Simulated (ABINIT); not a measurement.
BaTiO3 (P4mm), treated twice.

The database entry behind the starting cell differs from later determinations by our own check (c/a about 0.6 % short), so it need not match the best structure at ambient conditions.

It takes space group P4mm (No. 99, tetragonal). Conventional cell: a = 4.000 Å, b = 4.000 Å, c = 4.018 Å, α = 90.00°, β = 90.00°, γ = 90.00°. Ba has 12 O at 2.79 to 2.88 Å nearest. Nearest to Ti lie 6 O at 1.89 to 2.13 Å. Nearest to O lie 2 Ti at 1.89 to 2.13 Å and 4 Ba at 2.83 Å. Nearest to O lie 2 Ti at 2.00 Å and 4 Ba at 2.79 to 2.88 Å. Farther neighbours and most contacts between anions are not listed.

```
Ba Ti O
1.0
     3.99980    0.00000    0.00000
     0.00000    3.99980    0.00000
     0.00000    0.00000    4.01800
Ba Ti O
1 1 3
Direct
  0.00000 0.00000 0.00000
  0.50000 0.50000 0.49000
  0.50000 0.50000 0.01900
  0.50000 0.00000 0.51700
  0.00000 0.50000 0.51700
```

The cell and positions come from the Crystallography Open Database and are kept as given unless a step says otherwise. Spin-orbit coupling is left out unless a run names it.

The first (ABINIT, G0W0 on PBE, norm-conserving files, 4×4×4 mesh, 118 bands, screening to 130.6 eV, Godby-Needs plasmon pole) moved the gap on the mesh from 1.83 eV to 3.29 eV.

What gap does the second give (ABINIT, evGW0 on PBE, norm-conserving files, 4×4×4 mesh, 118 bands, screening to 130.6 eV, Godby-Needs plasmon pole, carried to self-consistency)?

3.64 eV, that is +0.35 eV from the first. Updating the levels in G widens the gap a little.

The 4×4×4 mesh is coarse for this cell, which bears on the long-range parts of exchange and screening.

The many-body steps are scalar-relativistic: spin-orbit coupling is not in them.

Measured cost of this study's runs, whether or not they are used above (ABINIT, PBE, BaTiO3, 5 atoms, cutoff 38 Ha), all on 8 MPI ranks of Arm Neoverse N1, shared host:

| run | k-mesh | bands | screening cutoff | frequencies | runs | wall time |
| --- | --- | --- | --- | --- | --- | --- |
| SCF | 6×6×6 | – | – | – | 1 | 66 s |
| states at fixed density | 4×4×4 | 128 | – | – | 1 | 1.7 min |
| screening | 4×4×4 | 118 | 4.8 Ha | plasmon pole | 1 | 3 min |
| G0W0 self-energy | 4×4×4 | 118 | 4.8 Ha | plasmon pole | 1 | 18 s |
| evGW0 self-energy, one cycle | 4×4×4 | 118 | 4.8 Ha | plasmon pole | 4 | 8.1 to 8.2 min each |

Each time is that of one step. Some steps read the files of earlier runs, which need not all be listed here.

[Paths, hosts, dates, memory and timing lines, banners, echoed tables and standing remarks are left out of the program output.]

[Logs are printed without paths, hosts, clocks, repeated set-up lines and the standing remarks that a program may print on its own settings, such as how far it seeks lower states.]

[Runs of the session that timed out or met a known fault of the program may be left out.]

[Hosts, paths, dates, database ids (printed as entryN), source tags and the programs' standing remarks are cut or masked in the printed files.]

[G0W0 gaps are taken among the corrected bands and points alone; a level outside them can change the order at an edge.]

[Where the unnamed code stands beside ABINIT at settings called matched, ABINIT's density can come from a denser mesh and the files from another edition; pairs whose starting gaps differed by over 0.03 eV were left out, so agreement reads better than it is.]
